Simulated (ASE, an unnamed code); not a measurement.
**AlH2PbO2F3(011) slab (72 atoms): geometry optimisation**

How does AlH2PbO2F3(011) slab (72 atoms) relax, and what do bonds, charges and levels look like afterwards?

Method: Kohn-Sham DFT, RPBE, PAW (set soft_2), plane waves, in the unnamed code.

### 1. The starting structure

The cell holds 72 atoms: 8 Al, 16 H, 8 Pb, 16 O and 24 F. Its edges and angles: a = 10.114 Å, b = 10.354 Å, c = 21.329 Å, α = 90.0°, β = 90.0°, γ = 100.1°. It derives from AlH2PbO2F3 (P-1, COD entry). P-1 (COD entry) AlH2PbO2F3 (cell 5.057, 6.27, 6.821, 104.5, 90.68, 107.7), (011) slab of 2 repeat layers, 2 x 1 surface cells, 14 Å of vacuum; atoms within 2.31 Å of the bottom held; not relaxed, displaced by a Gaussian of 0.02 Å. Vacuum lies along c.

Before any run, some limits are plain. The levels lack spin–orbit coupling, which is large for the heavy elements here.

### 2. Single point at the start

The forces at the start show how far the geometry lies from a minimum of this functional.

Contents of input.yaml:

```yaml
crystal:
  lattice:
    - [10.114, 0.0, 0.0]
    - [-1.82429, 10.19163, 0.0]
    - [0.0, 0.0, 21.32863]
  atoms:
    - { symbol: Al, position: [0.36789, 0.71661, 0.41061] }
    - { symbol: Al, position: [0.05625, 0.24714, 0.35979] }
    - { symbol: H, position: [0.05302, 0.61305, 0.44075] }
    - { symbol: H, position: [0.37052, 0.34805, 0.32738] }
    - { symbol: H, position: [0.08997, 0.85238, 0.38214] }
    - { symbol: H, position: [0.3327, 0.10955, 0.38808] }
    - { symbol: Pb, position: [0.00806, 0.01674, 0.47524] }
    - { symbol: Pb, position: [0.30635, 0.39748, 0.47512] }
    - { symbol: O, position: [0.46767, 0.61679, 0.46183] }
    - { symbol: O, position: [0.34671, 0.797, 0.49007] }
    - { symbol: O, position: [0.00863, 0.85696, 0.39352] }
    - { symbol: O, position: [0.41702, 0.10649, 0.37731] }
    - { symbol: F, position: [0.2589, 0.81214, 0.37321] }
    - { symbol: F, position: [0.16475, 0.1469, 0.3978] }
    - { symbol: F, position: [0.22015, 0.59985, 0.42723] }
    - { symbol: F, position: [0.20689, 0.36529, 0.34479] }
    - { symbol: F, position: [0.39292, 0.63779, 0.34103] }
    - { symbol: F, position: [0.0307, 0.32825, 0.43142] }
    - { symbol: Al, position: [0.25721, 0.16187, 0.59135] }
    - { symbol: Al, position: [0.45367, 0.69349, 0.54125] }
    - { symbol: H, position: [0.44737, 0.06326, 0.62455] }
    - { symbol: H, position: [0.25926, 0.79994, 0.5084] }
    - { symbol: H, position: [0.48366, 0.2976, 0.56317] }
    - { symbol: H, position: [0.22895, 0.56185, 0.56865] }
    - { symbol: Pb, position: [0.40327, 0.46105, 0.6589] }
    - { symbol: Pb, position: [0.20152, 0.84502, 0.65693] }
    - { symbol: O, position: [0.36153, 0.06055, 0.63949] }
    - { symbol: O, position: [0.24218, 0.24551, 0.67057] }
    - { symbol: O, position: [0.40179, 0.30422, 0.57409] }
    - { symbol: O, position: [0.3087, 0.55545, 0.55662] }
    - { symbol: F, position: [0.14895, 0.26096, 0.55393] }
    - { symbol: F, position: [0.05799, 0.59738, 0.57839] }
    - { symbol: F, position: [0.11493, 0.04639, 0.60826] }
    - { symbol: F, position: [0.09637, 0.81626, 0.52463] }
    - { symbol: F, position: [0.28894, 0.08459, 0.51908] }
    - { symbol: F, position: [0.41954, 0.7734, 0.61168] }
    - { symbol: Al, position: [0.86334, 0.71839, 0.40919] }
    - { symbol: Al, position: [0.5599, 0.25091, 0.36033] }
    - { symbol: H, position: [0.55412, 0.61311, 0.44249] }
    - { symbol: H, position: [0.87186, 0.35214, 0.32879] }
    - { symbol: H, position: [0.59384, 0.8503, 0.38172] }
    - { symbol: H, position: [0.83341, 0.1109, 0.38734] }
    - { symbol: Pb, position: [0.5133, 0.01593, 0.47626] }
    - { symbol: Pb, position: [0.80902, 0.39633, 0.47546] }
    - { symbol: O, position: [0.97032, 0.61731, 0.45794] }
    - { symbol: O, position: [0.85336, 0.79588, 0.4914] }
    - { symbol: O, position: [0.50461, 0.85788, 0.39412] }
    - { symbol: O, position: [0.91501, 0.10561, 0.37742] }
    - { symbol: F, position: [0.75949, 0.81127, 0.37316] }
    - { symbol: F, position: [0.66748, 0.15216, 0.39816] }
    - { symbol: F, position: [0.7198, 0.59382, 0.42795] }
    - { symbol: F, position: [0.70717, 0.36729, 0.3412] }
    - { symbol: F, position: [0.89673, 0.63729, 0.33838] }
    - { symbol: F, position: [0.52619, 0.32913, 0.43248] }
    - { symbol: Al, position: [0.76026, 0.16553, 0.58964] }
    - { symbol: Al, position: [0.95055, 0.69426, 0.54066] }
    - { symbol: H, position: [0.94788, 0.05779, 0.62295] }
    - { symbol: H, position: [0.7668, 0.79703, 0.50785] }
    - { symbol: H, position: [0.98386, 0.30261, 0.56234] }
    - { symbol: H, position: [0.72377, 0.55443, 0.56856] }
    - { symbol: Pb, position: [0.90632, 0.46256, 0.65581] }
    - { symbol: Pb, position: [0.69886, 0.84607, 0.65601] }
    - { symbol: O, position: [0.85846, 0.0649, 0.64175] }
    - { symbol: O, position: [0.73755, 0.24281, 0.6712] }
    - { symbol: O, position: [0.90147, 0.30435, 0.57418] }
    - { symbol: O, position: [0.81086, 0.55203, 0.55856] }
    - { symbol: F, position: [0.65287, 0.26274, 0.55405] }
    - { symbol: F, position: [0.55523, 0.59519, 0.57862] }
    - { symbol: F, position: [0.6084, 0.04181, 0.60834] }
    - { symbol: F, position: [0.60136, 0.82062, 0.52267] }
    - { symbol: F, position: [0.78851, 0.0844, 0.51904] }
    - { symbol: F, position: [0.92253, 0.77515, 0.61353] }
kpoints:
  mp_grid: { grid: [2, 1, 1] }
hamiltonian:
  xc: rpbe
scf:
  occupations: { method: fermi_dirac, width: 0.025 }
output:
  forces: true
  populations: true
  dos:
    method: { smearing: { sigma: 0.1 } }
    de: 0.1
    projected: { site_lists: { Al: [Al], F: [F], H: [H], O: [O], Pb: [Pb] } }
  eigenvalues: true
```

The run is started by

```sh
$ dft run input.yaml --threads 8 --pin off --max-ram 15872MiB --backend cpu --events-out ev --progress --plain --runs-dir out
```

Numbers of over 12 decimals in the logs are rounded to 6 here.

The log of the run:

```text
Engine: dft, aarch64-unknown-linux-gnu
Pseudopotentials: kind: paw
Pseudopotential: Al, paw, valence charge 3, recommended cutoff 420 eV (normal), Al.paw
Pseudopotential: H, paw, valence charge 1, recommended cutoff 420 eV (normal), H.paw
Pseudopotential: Pb, paw, valence charge 14, recommended cutoff 420 eV (normal), Pb.paw
Pseudopotential: O, paw, valence charge 6, recommended cutoff 420 eV (normal), O.paw
Pseudopotential: F, paw, valence charge 7, recommended cutoff 420 eV (normal), F.paw
[... 5 lines on functional and potentials left out ...]
Crystal: 72 atoms, lattice volume = 2198.516 Å³
Basis set: ecut = 420 eV, 42963 PW (Γ), exchange–correlation on 144×144×288 points (8 copies of the dense FFT grid, shifted against one another)
Bands: 280, of which v1, the nominal top of the filled ones, is band 208 counted from 1 (207 counted from 0)
Symmetry: 1 space group operations
Space group: P1 (ITA 1), of the structure as read, at distance tolerance 1.3e-4 Å
k-points: 2
[... 15 lines on functional and potentials left out ...]
Initial density: superposition of atomic densities (neutral atoms: chi_scale 0, normalization atom), corrected by the library's trained network
Initial wavefunctions: pseudopotential atomic-orbital guess
Functional: x = rpbe, c = pbe(β = 0.066725)
SCF iter   1: F=—  HF=-128535.692029 eV  |F-HF|=—  |Δ(HF+E_count)|=         —  Δρ=2.20e-2  dr2=3.03e1  ethr=1.77e-3  ⟨swp⟩=6.0  Hψ=2466  notcnv=0  defer=68
preconditioner: auto → LDOS  [metal: Δε(μ)=0.033 eV  Ē_g=15.907 eV  σ=0.025 eV  W_gap=0.31  n_scr=322 (ndim 8)  ℏωp=16.2 eV  f_vac=0.587  D(μ)=21.65/eV (n_scr^D=88)  β→1.0]
SCF iter   2: F=—  HF=-128540.663209 eV  |F-HF|=—  |Δ(HF+E_count)|=    4.97e0  Δρ=8.36e-2  dr2=3.79e2  ethr=1.77e-3  ⟨swp⟩=3.5  Hψ=1064  notcnv=0  defer=127  recentre
SCF iter   3: F=—  HF=-128535.357273 eV  |F-HF|=—  |Δ(HF+E_count)|=    5.31e0  Δρ=1.31e-2  dr2=7.56e0  ethr=1.77e-3  ⟨swp⟩=2.0  Hψ=1043  notcnv=0  defer=105
SCF iter   4: F=—  HF=-128535.058133 eV  |F-HF|=—  |Δ(HF+E_count)|=   2.99e-1  Δρ=1.03e-2  dr2=4.70e0  ethr=1.77e-3  ⟨swp⟩=2.0  Hψ=657  notcnv=0  defer=118
SCF iter   5: F=—  HF=-128534.798327 eV  |F-HF|=—  |Δ(HF+E_count)|=   2.60e-1  Δρ=6.53e-3  dr2=1.42e0  ethr=1.13e-3  ⟨swp⟩=2.0  Hψ=446  notcnv=0  defer=123
SCF iter   6: F=—  HF=-128534.776187 eV  |F-HF|=—  |Δ(HF+E_count)|=   2.21e-2  Δρ=5.49e-3  dr2=1.23e0  ethr=3.42e-4  ⟨swp⟩=2.0  Hψ=657  notcnv=0  defer=127
SCF iter   7: F=—  HF=-128534.680529 eV  |F-HF|=—  |Δ(HF+E_count)|=   9.57e-2  Δρ=8.50e-3  dr2=2.56e0  ethr=2.95e-4  ⟨swp⟩=2.0  Hψ=465  notcnv=0  defer=127
SCF iter   8: F=—  HF=-128534.608631 eV  |F-HF|=—  |Δ(HF+E_count)|=   7.19e-2  Δρ=7.05e-3  dr2=1.97e0  ethr=2.95e-4  ⟨swp⟩=2.0  Hψ=657  notcnv=0  defer=127
SCF iter   9: F=—  HF=-128534.596649 eV  |F-HF|=—  |Δ(HF+E_count)|=   1.20e-2  Δρ=2.43e-3  dr2=1.86e-1  ethr=2.95e-4  ⟨swp⟩=2.0  Hψ=464  notcnv=0  defer=127
SCF iter  10: F=—  HF=-128534.595672 eV  |F-HF|=—  |Δ(HF+E_count)|=   9.78e-4  Δρ=1.79e-3  dr2=1.13e-1  ethr=4.47e-5  ⟨swp⟩=2.0  Hψ=646  notcnv=0  defer=127
[...]
SCF iter  16: F=—  HF=-128534.599208 eV  |F-HF|=—  |Δ(HF+E_count)|=   2.73e-4  Δρ=8.05e-5  dr2=1.51e-4  ethr=2.20e-7  ⟨swp⟩=2.0  Hψ=444  notcnv=0  defer=127
SCF iter  17: F=—  HF=-128534.599320 eV  |F-HF|=—  |Δ(HF+E_count)|=   1.12e-4  Δρ=5.64e-5  dr2=8.51e-5  ethr=3.64e-8  ⟨swp⟩=2.0  Hψ=635  notcnv=0  defer=127
SCF iter  18: F=—  HF=-128534.599952 eV  |F-HF|=—  |Δ(HF+E_count)|=   6.32e-4  Δρ=3.46e-5  dr2=2.77e-5  ethr=2.04e-8  ⟨swp⟩=2.0  Hψ=707  notcnv=0  defer=127
SCF iter  19: F=—  HF=-128534.599973 eV  |F-HF|=—  |Δ(HF+E_count)|=   2.10e-5  Δρ=1.81e-5  dr2=7.32e-6  ethr=6.66e-9  ⟨swp⟩=2.0  Hψ=845  notcnv=0  defer=127
SCF iter  20: F=—  HF=-128534.599981 eV  |F-HF|=—  |Δ(HF+E_count)|=   8.37e-6  Δρ=1.04e-5  dr2=2.73e-6  ethr=1.76e-9  ⟨swp⟩=2.0  Hψ=841  notcnv=0  defer=127
SCF iter  21: F=—  HF=-128534.599986 eV  |F-HF|=—  |Δ(HF+E_count)|=   4.42e-6  Δρ=7.46e-6  dr2=1.62e-6  ethr=6.57e-10  ⟨swp⟩=2.0  Hψ=843  notcnv=0  defer=127
SCF iter  22: F=—  HF=-128534.599986 eV  |F-HF|=—  |Δ(HF+E_count)|=   8.88e-7  Δρ=4.43e-6  dr2=5.51e-7  ethr=3.91e-10  ⟨swp⟩=2.0  Hψ=836  notcnv=0  defer=127
SCF iter  23: F=—  HF=-128534.599987 eV  |F-HF|=—  |Δ(HF+E_count)|=   1.03e-6  Δρ=3.18e-6  dr2=2.33e-7  ethr=1.32e-10  ⟨swp⟩=2.0  Hψ=843  notcnv=0  defer=127
SCF iter  24: F=—  HF=-128534.599988 eV  |F-HF|=—  |Δ(HF+E_count)|=   5.97e-7  Δρ=1.96e-6  dr2=1.12e-7  ethr=2.40e-11  ⟨swp⟩=19.5  Hψ=4024  notcnv=0
SCF iter  25: F=-128534.599989 eV  HF=-128534.599989 eV  |F-HF|=4.48e-7  |Δ(HF+E_count)|=   5.40e-7  Δρ=1.58e-6  dr2=5.51e-8  ethr=2.40e-11  ⟨swp⟩=7.0  Hψ=2020  notcnv=0
SCF 1 converged in 25 iterations: F = -128534.599989 eV  dr2 = 5.51e-8
  greatest PAW one-centre occupation: 0.984 electrons in one spin orbital (limit 2), on the Pb atom at site 43 (counted from 0), in its partial waves of l = 2
SCF converged after 25 iterations
Free energy (F): -128534.599989 eV
Harris-Foulkes:  -128534.599989 eV  (|F-HF|=4.48e-7)
Internal energy: -128534.524947 eV  (E = F + TS)
E sigma→0 (E₀):  -128534.562468 eV
Entropy (-TS):   -0.075042 eV (-1.042 meV/atom)
Fermi energy:    -1.580306 eV
--- Per-component energies (eV) ---
  E_band       = -4635.141363
  E_kinetic    = 10532.447054
  E_local      = -250163.981207  (includes V_loc(G=0)·N_el)
  E_nonlocal   = 5399.765581
  E_hartree    = 119934.254491
  E_xc         = -5356.315593
  E_vxc        = -5449.544124  (∫ρ·V_xc dr)
  E_paw        = -94524.562782  (= ΣΔE_a)
  E_vpaw       = -4822.404739  (= ΣTr[D̂ρ^β])
  E_aug_tail   = 0.069100  (compensation charges beyond the density's cutoff)
  E_ewald      = 85644.193732
  E_core_change = -0.395323  (= ΣΔE_core)
  E_smearing   = -0.075042  (= −TS)
  E_closure    = -0.000000  (closes the sum)
  Σ components = -128534.599989   (vs F -128534.599989, Δ=0.00e0)
--- Forces (eV/Å), atoms counted from 1 ---
  atom   1  Al    -1.13558308     0.53869854    -1.88611511
  atom   2  Al    -0.13170001    -0.68118099     2.66699144
  atom   3  H      3.22109983    -0.20463461    -1.24409715
  atom   4  H     -0.12068835    -0.14690068     0.18966851
  atom   5  H      7.33282706    -0.81530422    -2.47357528
  atom   6  H     -5.31838584     0.46606538     0.83142776
  atom   7  Pb     0.20063492    -0.30038870    -1.22221465
  atom   8  Pb    -0.22565556     0.10339952    -1.14837245
  atom   9  O      0.04139298    -0.35441604     0.33244743
  atom  10  O      0.85859811     0.23339142     1.74001175
  atom  11  O     -6.96298035     1.07654113     3.17433807
  atom  12  O      6.31455391     1.02078770    -2.21754476
  atom  13  F     -0.50042460     0.60719027     0.03416191
  atom  14  F     -0.23585490     0.13228975    -0.66699565
[...]
atom  71  F      0.01697536    -0.20580334    -0.38839752
  atom  72  F     -0.52729926     0.27576412     1.20042051
  max |Σ_I F_I| component: 5.58e-5 eV/Å
--- Band table (eV) ---
  k-point 0: bands = ["-25.8735", "-25.7708", "-25.4736", "-25.3672", [... 264 levels ...], "7.0889", "7.1348", "7.1989", "7.3018", "7.3826", "7.4169", "7.4256", "7.5732", "7.6197", "7.7003", "7.7426", "7.7630"]
  k-point 1: bands = ["-25.8722", "-25.7724", "-25.4735", "-25.3671", [... 264 levels ...], "7.0938", "7.1416", "7.1893", "7.2249", "7.2643", "7.2900", "7.5151", "7.5231", "7.6241", "7.6378", "7.6607", "7.6960"]
--- Löwdin populations: 72 sites ---
  site symbol       q [e]
     0     Al      1.5836
     1     Al      1.6282
     2      H      0.5823
[...]
71      F      7.5337
  spilling = 0.005387 (of n_electrons = 416.000000)
```

Wall time 39 s (8 threads of Arm Neoverse V2, shared host); peak memory 5.7 GiB; 5 min of CPU time.

The column dr2 measures how far the density is from self-consistency, as an energy; F and HF (Harris–Foulkes) agree once it is small.

Numbers from this run:

* free energy: -128534.6000 eV
* free energy per atom: -1785.2028 eV/atom
* SCF cycles: 25
* r.m.s. force component: 1.991 eV/Å
* longest force: 8.799 eV/Å
* Fermi energy: -1.58 eV
* levels partly filled by over 2 per cent: 7
* spilling of the projection: 0.005387

The r.m.s. force component of 2.0 eV/Å sets the starting point.

Length of the force by element:

```csv
element,coordination,atoms,mean length of the force (eV/Å),spread,least,most
Al,all,8,2.53,0.266,2.23,2.89
F,all,24,1.09,0.516,0.349,2.53
H,all,16,3.69,2.86,0.168,7.87
O,all,16,4.13,2.58,0.488,8.80
Pb,all,8,2.12,0.801,1.17,3.15
```

### 3. Relaxation

The atoms are relaxed in the fixed cell, aiming at the force tolerance of the input.

input.yaml, the sections that differ from step 2:

```yaml
output:
  forces: true
relax:
  f_tol: 0.05
  max_steps: 109
  constraints:
    - { sites: [0, 1, 3, 4, 5, 10, 11, 12, 13, 14, 15, 16, 17, 36, 37, 39, 40, 41, 46, 47, 48, 49, 50, 51, 52, 53], fix: xyz }
# crystal, kpoints, hamiltonian, scf: as in step 2
```

The log of the run:

```text
[...]
Crystal: 72 atoms, lattice volume = 2198.516 Å³
Basis set: ecut = 420 eV, 42963 PW (Γ), exchange–correlation on 144×144×288 points (8 copies of the dense FFT grid, shifted against one another)
Bands: 280, of which v1, the nominal top of the filled ones, is band 208 counted from 1 (207 counted from 0)
Symmetry: 1 space group operations
[...]
k-points: 2
[...]
SCF iter   1: F=—  HF=-128535.692028 eV  |F-HF|=—  |Δ(HF+E_count)|=         —  Δρ=2.20e-2  dr2=3.03e1  ethr=1.77e-3  ⟨swp⟩=6.0  Hψ=2466  notcnv=0  defer=68
[...]
SCF iter  18: F=-128534.599968 eV  HF=-128534.599952 eV  |F-HF|=1.61e-5  |Δ(HF+E_count)|=   6.42e-5  Δρ=3.45e-5  dr2=2.76e-5  ethr=1.50e-8  ⟨swp⟩=4.0  Hψ=1612  notcnv=0
SCF 1 converged in 18 iterations: F = -128534.599968 eV  dr2 = 2.76e-5
[...]
relax step   1: F+E_penalty+E_count = -128534.59996793 eV  Δ(F+E_penalty+E_count) = +0.000e0 eV  max|allowed force component| = 7.599e0 eV/Å  Δτ_max = 0.0000 Å  (18 SCF iters, dr2 threshold 6.25e-5 eV, accepted)
[...]
relax step   2: F+E_penalty+E_count = -128539.40684926 eV  Δ(F+E_penalty+E_count) = -4.807e0 eV  max|allowed force component| = 1.857e0 eV/Å  Δτ_max = 0.1949 Å  (14 SCF iters, dr2 threshold 1.00e-4 eV, accepted)
[...]
relax step   3: F+E_penalty+E_count = -128540.99328386 eV  Δ(F+E_penalty+E_count) = -1.586e0 eV  max|allowed force component| = 8.237e-1 eV/Å  Δτ_max = 0.1949 Å  (16 SCF iters, dr2 threshold 1.00e-4 eV, accepted)
relax step   4: F+E_penalty+E_count = -128541.42157426 eV  Δ(F+E_penalty+E_count) = -4.283e-1 eV  max|allowed force component| = 4.980e-1 eV/Å  Δτ_max = 0.1902 Å  (12 SCF iters, dr2 threshold 4.24e-5 eV, accepted)
relax step   5: F+E_penalty+E_count = -128541.62018392 eV  Δ(F+E_penalty+E_count) = -1.986e-1 eV  max|allowed force component| = 2.698e-1 eV/Å  Δτ_max = 0.2000 Å  (15 SCF iters, dr2 threshold 4.88e-5 eV, accepted)
relax step   6: F+E_penalty+E_count = -128541.70011532 eV  Δ(F+E_penalty+E_count) = -7.993e-2 eV  max|allowed force component| = 1.657e-1 eV/Å  Δτ_max = 0.1773 Å  (12 SCF iters, dr2 threshold 2.14e-5 eV, accepted)
relax step   7: F+E_penalty+E_count = -128541.63788573 eV  Δ(F+E_penalty+E_count) = +6.223e-2 eV  max|allowed force component| = 3.109e-1 eV/Å  Δτ_max = 0.1317 Å  (15 SCF iters, dr2 threshold 8.06e-6 eV, rejected (line search))
[...]
relax step   8: F+E_penalty+E_count = -128541.71909452 eV  Δ(F+E_penalty+E_count) = -1.898e-2 eV  max|allowed force component| = 4.038e-2 eV/Å  Δτ_max = 0.0658 Å  (19 SCF iters, accepted)
SCF converged after 19 iterations
Free energy (F): -128541.719095 eV
[...]
Internal energy: -128541.644979 eV  (E = F + TS)
E sigma→0 (E₀):  -128541.682037 eV
Entropy (-TS):   -0.074115 eV (-1.029 meV/atom)
Fermi energy:    -2.265022 eV
[...]
--- Forces (eV/Å), atoms counted from 1 ---
  atom   1  Al    -0.52578153     0.55649990    -1.07002590
  atom   2  Al    -0.05002693    -0.55020025     2.88615427
  atom   3  H     -0.00661008    -0.00282405     0.00651718
  atom   4  H     -0.19564513    -0.13291240     0.19402854
  atom   5  H      7.37122847    -0.91574529    -2.40414854
  atom   6  H     -5.41184473     0.56846431     0.75578219
  atom   7  Pb     0.00922834    -0.00838262    -0.00222799
  atom   8  Pb     0.00788477     0.02177718    -0.00186161
  atom   9  O      0.01164289    -0.00679869    -0.00730507
  atom  10  O     -0.01496916    -0.00827875     0.00028649
  atom  11  O     -6.96315805     0.68464223     3.03047447
  atom  12  O      6.09967467     0.94543484    -2.20572553
  atom  13  F     -0.35279501     0.61060857     0.47358412
  atom  14  F     -0.15320555     0.07850535    -0.70820624
[...]
atom  71  F     -0.00644011     0.01597574    -0.00520544
  atom  72  F      0.02367828    -0.00796481    -0.02489694
  max |Σ_I F_I| component: 3.22e-5 eV/Å
--- Relaxed structure (8 steps of the walk, 7 accepted, 0 SCFs on fresh bases) ---
  F+E_penalty+E_count = -128541.71909452 eV   max|allowed force component| = 4.038e-2 eV/Å
  atoms:
    - { symbol: Al, position: [0.367890, 0.71661, 0.410610] }
    - { symbol: Al, position: [0.056250, 0.247140, 0.359790] }
    - { symbol: H, position: [0.060570, 0.612724, 0.452968] }
    - { symbol: H, position: [0.370520, 0.34805, 0.32738] }
[...]
- { symbol: F, position: [0.894657, 0.781771, 0.622679] }
```

It took 2.4 min on 8 threads; peak memory 5.5 GiB.

Step by step:

```csv
step,energy less that of the first step (eV),largest force component, free atoms (eV/Å)
1,0.0000,7.5990
2,-4.8069,1.8565
3,-6.3933,0.8237
4,-6.8216,0.4980
5,-7.0202,0.2698
6,-7.1001,0.1657
7,-7.0379,0.3109
8,-7.1191,0.0404
```

Relaxation step 7 was tried and not accepted.

The atoms that moved most (Å):

```csv
atom,dx,dy,dz,length
O64,-0.474,0.515,-0.137,0.713
O28,-0.502,0.471,-0.115,0.698
H57,-0.276,0.115,0.564,0.638
H21,-0.260,0.037,0.518,0.580
O27,-0.357,0.089,0.399,0.543
F70,-0.032,0.057,0.491,0.496
O63,-0.316,0.066,0.376,0.496
F34,0.006,0.102,0.429,0.441
```

The relaxation changed the energy by -98.9 meV/atom, and atoms moved by 0.28 Å r.m.s., 0.71 Å at most.

### 4. Structure statistics after relaxation

Normalised to the volume that the atoms fill. g(r), total and by pair (bins of 0.2 Å):

```csv
r (Å),total,F-F,F-H,F-O,F-Al,F-Pb,H-H
0.80,0.57,0.00,0.00,0.00,0.00,0.00,0.00
1.00,1.69,0.00,0.00,0.00,0.00,0.00,0.00
1.20,0.00,0.00,0.00,0.00,0.00,0.00,0.00
1.40,0.00,0.00,0.00,0.00,0.00,0.00,0.00
1.60,0.10,0.00,0.70,0.00,0.00,0.00,0.00
1.80,1.82,0.00,4.38,0.00,13.10,0.00,0.00
2.00,0.65,0.00,0.00,0.00,1.06,0.00,0.00
2.20,0.17,0.00,0.00,0.00,0.00,0.00,0.00
2.40,0.42,0.85,0.00,0.16,0.00,1.02,0.00
2.60,1.86,3.71,0.00,4.13,0.00,3.00,0.00
2.80,1.66,1.14,2.48,2.96,0.00,2.03,3.37
3.00,1.10,0.85,2.31,0.12,0.00,2.34,0.66
3.20,0.92,0.39,1.52,1.33,0.00,0.74,1.41
3.40,0.95,0.35,1.71,0.51,0.16,0.69,0.49
3.60,0.65,0.51,0.24,0.44,0.16,0.90,0.00
3.80,0.85,1.43,0.13,1.92,0.54,0.54,0.00
4.00,0.86,0.74,0.61,0.36,2.95,0.50,1.08
4.20,0.83,0.15,0.72,0.11,0.45,1.33,1.19
4.40,0.72,0.55,1.84,0.41,0.40,0.61,1.06
4.60,0.62,1.38,0.23,0.46,1.66,0.54,0.00
4.80,0.49,0.51,0.17,0.68,1.61,0.86,0.00
5.00,1.22,1.86,0.39,1.98,1.35,1.26,1.84
5.20,0.66,0.48,0.87,1.20,0.51,0.44,0.44
5.40,0.71,0.41,1.44,0.98,0.07,0.41,1.01
5.60,0.82,1.04,1.13,0.95,0.37,0.37,1.04
5.80,0.99,0.62,1.32,0.70,1.81,0.58,1.42
6.00,0.70,0.37,0.73,0.33,0.50,0.66,0.65
6.20,0.67,0.82,0.62,0.39,0.61,0.67,0.77
```

[end of part 1 of 2]

[Logs are printed without paths, hosts, clocks, repeated set-up lines and the standing remarks that a program may print on its own settings, such as how far it seeks lower states.]

[Hosts, paths, dates, database ids (printed as entryN), source tags and the programs' standing remarks are cut or masked in the printed files.]
